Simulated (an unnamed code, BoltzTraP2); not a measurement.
## How the level of theory moves the band edges of Al2O3 (Corundum)

Which level of theory is worth its cost for the band edges of Al2O3 (Corundum)?

Calculated with the unnamed code; DFT LDA, scalar-relativistic, plane waves, PAW, in the first sound run; inputs show where later runs differ.

**What experiment says.**

For Al2O3, alpha (corundum) (high-purity reference sample), “Multi-petahertz electron interference in Cr:Al2O3 solid-state material” (2018, pmc:5906618) quotes earlier work: band gap (optical band gap of host from absorption) 8.7 eV [literature value quoted for a high-purity sample; optical absorption edge, temperature …].

**1. Set-up**

It takes space group R-3c (No. 167, trigonal). Conventional cell: a = 4.761 Å, b = 4.761 Å, c = 12.996 Å, α = 90.00°, β = 90.00°, γ = 120.00°. Nearest to Al lie 6 O at 1.85 to 1.97 Å. Nearest to O lie 4 Al at 1.85 to 1.97 Å. Farther neighbours and most contacts between anions are not listed.

As a file:

```cif
data_structure
_symmetry_space_group_name_H-M 'P 1'
_symmetry_Int_Tables_number 1
_cell_length_a 5.1302
_cell_length_b 5.1302
_cell_length_c 5.1302
_cell_angle_alpha 55.287
_cell_angle_beta 55.287
_cell_angle_gamma 55.287
_cell_volume 85.02
loop_
_atom_site_label
_atom_site_type_symbol
_atom_site_fract_x
_atom_site_fract_y
_atom_site_fract_z
_atom_site_occupancy
Al1 Al 0.35216 0.35216 0.35216 1
Al2 Al 0.14784 0.14784 0.14784 1
Al3 Al 0.64784 0.64784 0.64784 1
Al4 Al 0.85216 0.85216 0.85216 1
O5 O 0.55668 0.94332 0.25000 1
O6 O 0.25000 0.55668 0.94332 1
O7 O 0.94332 0.25000 0.55668 1
O8 O 0.44332 0.05668 0.75000 1
O9 O 0.75000 0.44332 0.05668 1
O10 O 0.05668 0.75000 0.44332 1
```

**2. The cell as tabulated**

The cell keeps its given size, so that the results do not carry the functional's error in volume. The ions relax in it.

Input file input.yaml:

```yaml
crystal:
  lattice:
    - [2.38025, 1.374238, 4.331867]
    - [-2.38025, 1.374238, 4.331867]
    - [0.0, -2.748476, 4.331867]
  atoms:
    - { symbol: Al, position: [0.35216, 0.35216, 0.35216] }
    - { symbol: Al, position: [0.14784, 0.14784, 0.14784] }
    - { symbol: Al, position: [0.64784, 0.64784, 0.64784] }
    - { symbol: Al, position: [0.85216, 0.85216, 0.85216] }
    - { symbol: O, position: [0.55668, 0.94332, 0.25] }
    - { symbol: O, position: [0.25, 0.55668, 0.94332] }
    - { symbol: O, position: [0.94332, 0.25, 0.55668] }
    - { symbol: O, position: [0.44332, 0.05668, 0.75] }
    - { symbol: O, position: [0.75, 0.44332, 0.05668] }
    - { symbol: O, position: [0.05668, 0.75, 0.44332] }
kpoints:
  mp_grid: { grid: [6, 6, 6] }
hamiltonian:
  xc: lda
scf:
  occupations: { method: gaussian, width: 0.02 }
output:
  forces: true
  stress: true
  eigenvalues: true
  populations: true
relax:
  adjacent_minimum: "off"
  f_tol: 0.001
  max_steps: 60
```

Started as:

```
dft run input.yaml --threads 4 --pin off --max-ram 16384MiB --backend cpu --events-out ev --progress --plain --runs-dir out
```

Numbers of over 12 decimals in the logs are rounded to 6 here.

Output:

```text
Engine: dft, aarch64-unknown-linux-gnu
Pseudopotentials: kind: paw
Pseudopotential: Al, paw, valence charge 3, recommended cutoff 420 eV (normal), Al.paw
Pseudopotential: O, paw, valence charge 6, recommended cutoff 420 eV (normal), O.paw
Functional definition: SPW92
  exchange = slater_x
  correlation = pw_c
Crystal: 10 atoms, lattice volume = 85.018 Å³
Basis set: ecut = 420 eV, 1653 PW (Γ)
[...]
- { symbol: O, position: [0.75, 0.444357, 0.055643] }
    - { symbol: O, position: [0.055643, 0.75, 0.444357] }
--- Löwdin populations: 10 sites ---
  site symbol       q [e]
     0     Al      1.7469
     1     Al      1.7469
     2     Al      1.7469
     3     Al      1.7469
     4      O      6.7706
     5      O      6.7706
     6      O      6.7706
     7      O      6.7706
     8      O      6.7706
     9      O      6.7706
  spilling = 0.008095 (of n_electrons = 48.000000)
[key lines of the parts left out:]
SCF converged after 3 iterations
Free energy (F): -5399.826875 eV
Fermi energy:    10.464063 eV
P = ⅓ Tr σ = -5.2383 GPa (-52.383 kbar)
```

Elapsed: 10 s, on 4 threads of Arm Neoverse N1, shared host; peak memory 0.42 GiB; 38 s of CPU time.

No atom moved by 0.005 Å in the relaxation.

Numbers from this step:

- free energy: -5399.8269 eV
- pressure: -5.238 GPa
- energy per atom: -539.9827 eV
- volume per atom: 8.502 Å³
- VBM k: 0, 0, 0
- CBM k: 0, 0, 0
- gap on the ground-state mesh: 6.179 eV
- direct gap on the ground-state mesh: 6.179 eV

**3. Curvature at the band edges**

The curvature is taken from levels at small steps around each extremum, in 13 directions and at two step lengths.

Input file input.yaml:

```yaml
crystal:
  lattice:
    - [2.3802500188, 1.3742379891, 4.331867]
    - [-2.3802500188, 1.3742379891, 4.331867]
    - [0.0, -2.7484759782, 4.331867]
  atoms:
    - { symbol: Al, position: [0.3520371643, 0.3520371643, 0.3520371643] }
    - { symbol: Al, position: [0.1479628357, 0.1479628357, 0.1479628357] }
    - { symbol: Al, position: [0.6479628357, 0.6479628357, 0.6479628357] }
    - { symbol: Al, position: [0.8520371643, 0.8520371643, 0.8520371643] }
    - { symbol: O, position: [0.5556425398, 0.9443574602, 0.25] }
    - { symbol: O, position: [0.25, 0.5556425398, 0.9443574602] }
    - { symbol: O, position: [0.9443574602, 0.25, 0.5556425398] }
    - { symbol: O, position: [0.4443574602, 0.0556425398, 0.75] }
    - { symbol: O, position: [0.75, 0.4443574602, 0.0556425398] }
    - { symbol: O, position: [0.0556425398, 0.75, 0.4443574602] }
kpoints:
  mp_grid: { grid: [6, 6, 6] }
hamiltonian:
  xc: lda
scf:
  occupations: { method: gaussian, width: 0.01 }
  n_extra_bands: 16
output:
  eigenvalues: true
  eigenstates:
    kpoints:
      - [0.0, 0.0, 0.0]
      - [0.003030628, -0.003030628, 0.0]
      - [0.001749734, 0.001749734, -0.003499468]
      - [0.005515504, 0.005515504, 0.005515504]
      - [0.003380227, -0.000905729, -0.002474498]
      - [0.000905729, -0.003380227, 0.002474498]
      - [0.006043028, 0.001757073, 0.003900051]
      - [-0.001757073, -0.006043028, -0.003900051]
      [... 151 more points cut here ...]
checkpoint:
  read: start.run
  write: ck
  compress: false
  write_wavefunctions: false
  write_every: 100000
```

Output:

```text
[...]
Crystal: 10 atoms, lattice volume = 85.018 Å³
Basis set: ecut = 420 eV, 1653 PW (Γ)
Bands: 40, of which v1, the nominal top of the filled ones, is band 24 counted from 1 (23 counted from 0)
Symmetry: 12 space group operations
[...]
k-points: 32 of 216
[...]
--- Band table (eV; the first three rows and the last of 32) ---
  k-point 0: bands = [... 20 lower, 6.8889, 7.3555, 7.3555, 7.3744, 13.5537, 16.3493, 17.9245, 18.7533, ... 12 higher]
  k-point 1: bands = [... 20 lower, 6.6926, 7.0411, 7.3148, 7.3302, 14.1732, 16.8494, 17.5205, 18.3331, ... 12 higher]
  k-point 2: bands = [... 20 lower, 6.5315, 6.8368, 7.1624, 7.1973, 15.4580, 17.0199, 17.3183, 17.7488, ... 12 higher]
  k-point 31: bands = [... 20 lower, 7.0158, 7.0158, 7.0158, 7.0158, 15.9374, 15.9374, 18.2398, 18.2398, ... 12 higher]
[key lines of the parts left out:]
SCF converged after 2 iterations
Free energy (F): -5399.826875 eV
Fermi energy:    10.464067 eV
```

It took 11 s on 4 threads; peak memory 0.49 GiB.

Numbers from this step:

```
gap                             : 6.179 eV
least direct gap at the extrema : 6.179 eV
```

Principal masses from central differences at 0.008 and 0.03 1/Å; none where several bands meet, where no mass tensor could be fitted or where the gap at the point is too small for a parabola. Band extrema:

```
      band  point  k1    k2    k3  valleys in the zone  degeneracy  E - E_VBM (eV)  direct gap there (eV)  m1 (m_e)  m2 (m_e)  m3 (m_e)  DOS mass of one valley (m_e)  conductivity mass (m_e)  non-parabolicity (1/eV)
conduction      Γ   0     0     0                    1           1           6.179                  6.179     0.382     0.382     0.411                         0.392                    0.391                        -
   valence      Γ   0     0     0                    1           1               0                  6.179         -         -         -                             -                        -                        -
   valence      F   0  -0.5  -0.5                    3           1          -0.237                  9.634      1.02      3.02      13.2                          3.44                     2.16                        -
```

The refined gap is 6.179 eV, within a few meV of the value on the ground-state mesh.

**4. Self-consistent run, PBE with spin–orbit coupling**

This step: DFT PBE, spin-orbit coupling, plane waves, PAW (unnamed code).

input.yaml, the sections that differ from step 3:

```yaml
hamiltonian:
  xc: pbe
  pseudopotentials: { kind: paw_fr }
scf:
  occupations: { method: gaussian, width: 0.01 }
output:
  forces: true
  stress: true
  eigenvalues: true
  populations: true
magnetization:
  noncollinear: true
  spin_orbit: true
# crystal, kpoints: as in step 3
# checkpoint: removed
```

Output:

```text
[...]
non-collinear run that drives no moment, with spin-orbit: no starting moment large enough to seed its density (crystal.atoms[].spin), no starting occupations that ask for one, no magnetisation constraint and no magnetic field, so the semilocal B_xc is pinned to zero
Crystal: 10 atoms, lattice volume = 85.018 Å³
[...]
--- Löwdin populations: 10 sites ---
  site symbol       q [e]
     0     Al      1.7068
     1     Al      1.7068
     2     Al      1.7068
     3     Al      1.7068
     4      O      6.7993
     5      O      6.7993
     6      O      6.7993
     7      O      6.7993
     8      O      6.7993
     9      O      6.7993
  spilling = 0.007857 (of n_electrons = 48.000000)
[key lines of the parts left out:]
SCF converged after 8 iterations
Magnetization: |M| = 0.0000 μB,  M = (+0.0000, +0.0000, +0.0000) μB
Free energy (F): -5569.564552 eV
Fermi energy:    10.852521 eV
P = ⅓ Tr σ = 7.3967 GPa (73.967 kbar)
```

The job ended after 20 s (4 threads; peak memory 0.79 GiB).

Numbers from this step:

- free energy: -5569.5646 eV
- pressure: 7.397 GPa
- energy per atom: -556.9565 eV
- gap on the ground-state mesh: 6.229 eV
- direct gap on the ground-state mesh: 6.229 eV

Between step 3 and this run (PBE spin-orbit and other band count) the value for the gap on the ground-state mesh moves from 6.18 eV to 6.23 eV.

**5. Curvature at the band edges, PBE with spin–orbit coupling**

input.yaml: that of step 4 with these lines changed.

```diff
@@ -23,7 +23,16 @@
   occupations: { method: gaussian, width: 0.01 }
+  n_extra_bands: 32
 output:
-  forces: true
-  stress: true
   eigenvalues: true
-  populations: true
+  eigenstates:
+    kpoints:
+      - [0.0, 0.0, 0.0]
+      - [0.003030628, -0.003030628, 0.0]
+      - [0.001749734, 0.001749734, -0.003499468]
+      - [0.005515504, 0.005515504, 0.005515504]
+      - [0.003380227, -0.000905729, -0.002474498]
+      - [0.000905729, -0.003380227, 0.002474498]
+      - [0.006043028, 0.001757073, 0.003900051]
+      - [-0.001757073, -0.006043028, -0.003900051]
+      [... 151 more points cut here ...]
 magnetization:
@@ -31 +40,7 @@
   spin_orbit: true
+checkpoint:
+  read: start.run
+  write: ck
+  compress: false
+  write_wavefunctions: false
+  write_every: 100000
```

Output:

```text
[...]
k-point 0: bands = [... 44 lower, 7.7192, 7.7192, 7.7380, 7.7380, 13.9670, 13.9670, 16.8866, 16.8866, ... 28 higher]
  k-point 1: bands = [... 44 lower, 7.6629, 7.6629, 7.6900, 7.6900, 14.5962, 14.5962, 17.3901, 17.3901, ... 28 higher]
  k-point 2: bands = [... 44 lower, 7.5161, 7.5161, 7.5544, 7.5544, 15.9072, 15.9072, 17.5803, 17.5803, ... 28 higher]
  k-point 31: bands = [... 44 lower, 7.3837, 7.3837, 7.3837, 7.3837, 16.4205, 16.4205, 16.4205, 16.4205, ... 28 higher]
[key lines of the parts left out:]
SCF converged after 2 iterations
Magnetization: |M| = 0.0000 μB,  M = (+0.0000, +0.0000, +0.0000) μB
Free energy (F): -5569.564580 eV
Fermi energy:    10.852540 eV
```

The job ended after 2.8 min (4 threads; peak memory 1.3 GiB).

This step gave:

```
gap                             : 6.229 eV
valence splittings              : 0.0188, 0.0489 eV below the top, at the valence-band maximum
least direct gap at the extrema : 6.229 eV
```

Principal masses from central differences at 0.008 and 0.03 1/Å; none where several bands meet, where no mass tensor could be fitted or where the gap at the point is too small for a parabola; none for the valence maximum, since another band lies close below it and the curvature changes within a few kT or between the two step lengths. Band extrema:

```
      band  point  k1    k2    k3  valleys in the zone  degeneracy  E - E_VBM (eV)  direct gap there (eV)  m1 (m_e)  m2 (m_e)  m3 (m_e)  DOS mass of one valley (m_e)  conductivity mass (m_e)  non-parabolicity (1/eV)
conduction      Γ   0     0     0                    1           2           6.229                  6.229     0.377     0.377     0.402                         0.385                    0.385                        -
   valence      Γ   0     0     0                    1           2               0                  6.229         -         -         -                             -                        -                        -
   valence      F   0  -0.5  -0.5                    3           2         -0.2461                  9.896      1.04      3.13      13.2                           3.5                     2.21                        -
```

The gap goes from 6.18 eV at the first level to 6.23 eV.

**6. Ground state, BLYP**

This step: DFT BLYP, scalar-relativistic, plane waves, PAW (unnamed code).

input.yaml, the sections that differ from step 5:

```yaml
hamiltonian:
  xc: blyp
scf:
  occupations: { method: gaussian, width: 0.01 }
output:
  forces: true
  stress: true
  eigenvalues: true
  populations: true
# crystal, kpoints: as in step 5
# magnetization: removed
# checkpoint: removed
```

Output:

```text
[...]
Crystal: 10 atoms, lattice volume = 85.018 Å³
Basis set: ecut = 420 eV, 1653 PW (Γ), exchange–correlation on 72×72×72 points (8 copies of the dense FFT grid, shifted against one another)
Bands: 34, of which v1, the nominal top of the filled ones, is band 24 counted from 1 (23 counted from 0)
Symmetry: 12 space group operations
[...]
k-points: 32 of 216
[...]
k-point 31: bands = [... 20 lower, 7.6917, 7.6917, 7.6917, 7.6917, 16.9632, 16.9632, 19.3652, 19.3652, ... 6 higher]
--- Löwdin populations: 10 sites ---
  site symbol       q [e]
     0     Al      1.6787
     1     Al      1.6787
     2     Al      1.6787
     3     Al      1.6787
     4      O      6.8202
     5      O      6.8202
     6      O      6.8202
     7      O      6.8202
     8      O      6.8202
     9      O      6.8202
  spilling = 0.007587 (of n_electrons = 48.000000)
[key lines of the parts left out:]
SCF converged after 6 iterations
Free energy (F): -5594.899038 eV
Fermi energy:    11.294661 eV
P = ⅓ Tr σ = 11.3604 GPa (113.604 kbar)
```

Run time: 3.1 s. Hardware: 4 threads; peak memory 0.41 GiB; 11 s of CPU time.

Numbers from this step:

```
free energy                         : -5594.8990 eV
pressure                            : 11.36 GPa
energy per atom                     : -559.4899 eV
gap on the ground-state mesh        : 6.497 eV
direct gap on the ground-state mesh : 6.497 eV
```

For the gap on the ground-state mesh, step 3 gave 6.18 eV; this run, with BLYP and other band count, gives 6.50 eV.

**7. Curvature at the band edges, BLYP**

Against step 3, at the same geometry, the functional changes.

input.yaml: that of step 6 with these lines changed.

```diff
@@ -22,6 +22,21 @@
   occupations: { method: gaussian, width: 0.01 }
+  n_extra_bands: 16
 output:
-  forces: true
-  stress: true
   eigenvalues: true
-  populations: true
+  eigenstates:
+    kpoints:
+      - [0.0, 0.0, 0.0]
+      - [0.003030628, -0.003030628, 0.0]
+      - [0.001749734, 0.001749734, -0.003499468]
+      - [0.005515504, 0.005515504, 0.005515504]
+      - [0.003380227, -0.000905729, -0.002474498]
+      - [0.000905729, -0.003380227, 0.002474498]
+      - [0.006043028, 0.001757073, 0.003900051]
+      - [-0.001757073, -0.006043028, -0.003900051]
+      [... 151 more points cut here ...]
+checkpoint:
+  read: start.run
+  write: ck
+  compress: false
+  write_wavefunctions: false
+  write_every: 100000
```

Total energies of two functionals don't compare.

Output:

```text
[...]
Crystal: 10 atoms, lattice volume = 85.018 Å³
Basis set: ecut = 420 eV, 1653 PW (Γ), exchange–correlation on 72×72×72 points (8 copies of the dense FFT grid, shifted against one another)
Bands: 40, of which v1, the nominal top of the filled ones, is band 24 counted from 1 (23 counted from 0)
Symmetry: 12 space group operations
[...]
k-points: 32 of 216
[...]
--- Band table (eV; the first three rows and the last of 32) ---
  k-point 0: bands = [... 20 lower, 7.5758, 8.0219, 8.0219, 8.0464, 14.5430, 17.4835, 18.8986, 19.8877, ... 12 higher]
  k-point 1: bands = [... 20 lower, 7.3912, 7.7239, 7.9834, 8.0020, 15.1508, 17.9655, 18.5316, 19.4363, ... 12 higher]
  k-point 2: bands = [... 20 lower, 7.2295, 7.5246, 7.8401, 7.8737, 16.4359, 18.0707, 18.4073, 18.7792, ... 12 higher]
  k-point 31: bands = [... 20 lower, 7.6917, 7.6917, 7.6917, 7.6917, 16.9632, 16.9632, 19.3652, 19.3652, ... 12 higher]
[key lines of the parts left out:]
SCF converged after 2 iterations
Free energy (F): -5594.899038 eV
Fermi energy:    11.294660 eV
```

Wall time 11 s (4 threads); peak memory 0.51 GiB.

This step gave:

- gap: 6.497 eV
- least direct gap at the extrema: 6.497 eV

Principal masses from central differences at 0.008 and 0.03 1/Å; none where several bands meet, where no mass tensor could be fitted or where the gap at the point is too small for a parabola. Band extrema:

```
      band  point  k1    k2    k3  valleys in the zone  degeneracy  E - E_VBM (eV)  direct gap there (eV)  m1 (m_e)  m2 (m_e)  m3 (m_e)  DOS mass of one valley (m_e)  conductivity mass (m_e)  non-parabolicity (1/eV)
conduction      Γ   0     0     0                    1           1           6.497                  6.497     0.393     0.393     0.419                         0.402                    0.402                        -
   valence      Γ   0     0     0                    1           1               0                  6.497         -         -         -                             -                        -                        -
   valence      F   0  -0.5  -0.5                    3           1         -0.2326                  10.13      1.07      3.32      13.6                          3.65                     2.29                        -
```

The gap goes from 6.18 eV at the first level to 6.50 eV.

**8. Self-consistent run, r2SCAN**

The same cell under r2SCAN, with the cutoff that its files recommend.

This step: DFT r2SCAN, scalar-relativistic, plane waves, PAW (unnamed code).

input.yaml, the sections that differ from step 7:

```yaml
hamiltonian:
  xc: r2scan
scf:
  occupations: { method: gaussian, width: 0.01 }
output:
  forces: true
  stress: true
  eigenvalues: true
  populations: true
# crystal, kpoints: as in step 7
# checkpoint: removed
```

Output:

```text
[...]
Crystal: 10 atoms, lattice volume = 85.018 Å³
Basis set: ecut = 500 eV, 2169 PW (Γ), exchange–correlation on 160×160×160 points (64 copies of the dense FFT grid, shifted against one another)
Bands: 34, of which v1, the nominal top of the filled ones, is band 24 counted from 1 (23 counted from 0)
Symmetry: 12 space group operations
[...]
k-points: 32 of 216
[...]
k-point 31: bands = [... 20 lower, 6.9471, 6.9471, 6.9471, 6.9471, 16.9486, 16.9486, 19.5269, 19.5269, ... 6 higher]
--- Löwdin populations: 10 sites ---
  site symbol       q [e]
     0     Al      1.6461
     1     Al      1.6461
     2     Al      1.6461
     3     Al      1.6461
     4      O      6.8370
     5      O      6.8370
     6      O      6.8370
     7      O      6.8370
     8      O      6.8370
     9      O      6.8370
  spilling = 0.008193 (of n_electrons = 48.000000)
[key lines of the parts left out:]
SCF converged after 8 iterations
Free energy (F): -5590.625660 eV
Fermi energy:    10.895109 eV
P = ⅓ Tr σ = -0.1306 GPa (-1.306 kbar)
```

It took 7.9 s on 4 threads; peak memory 0.71 GiB; 30 s of CPU time.

This step gave:

```yaml
free_energy: -5590.6257 eV
pressure: -0.1306 GPa
energy_per_atom: -559.0626 eV
gap_on_the_ground_state_mesh: 7.133 eV
direct_gap_on_the_ground_state_mesh: 7.133 eV
```

Against step 6 (now r2SCAN and cutoff 500 eV), the gap on the ground-state mesh goes from 6.50 to 7.13 eV.

(Part 1 of 2 ends here.)

[Launcher and loader lines and one remark on files are left out of these logs.]

[Logs are printed without paths, hosts, clocks, repeated set-up lines and the standing remarks that a program may print on its own settings, such as how far it seeks lower states.]

[Hosts, paths, dates, database ids (printed as entryN), source tags and the programs' standing remarks are cut or masked in the printed files.]
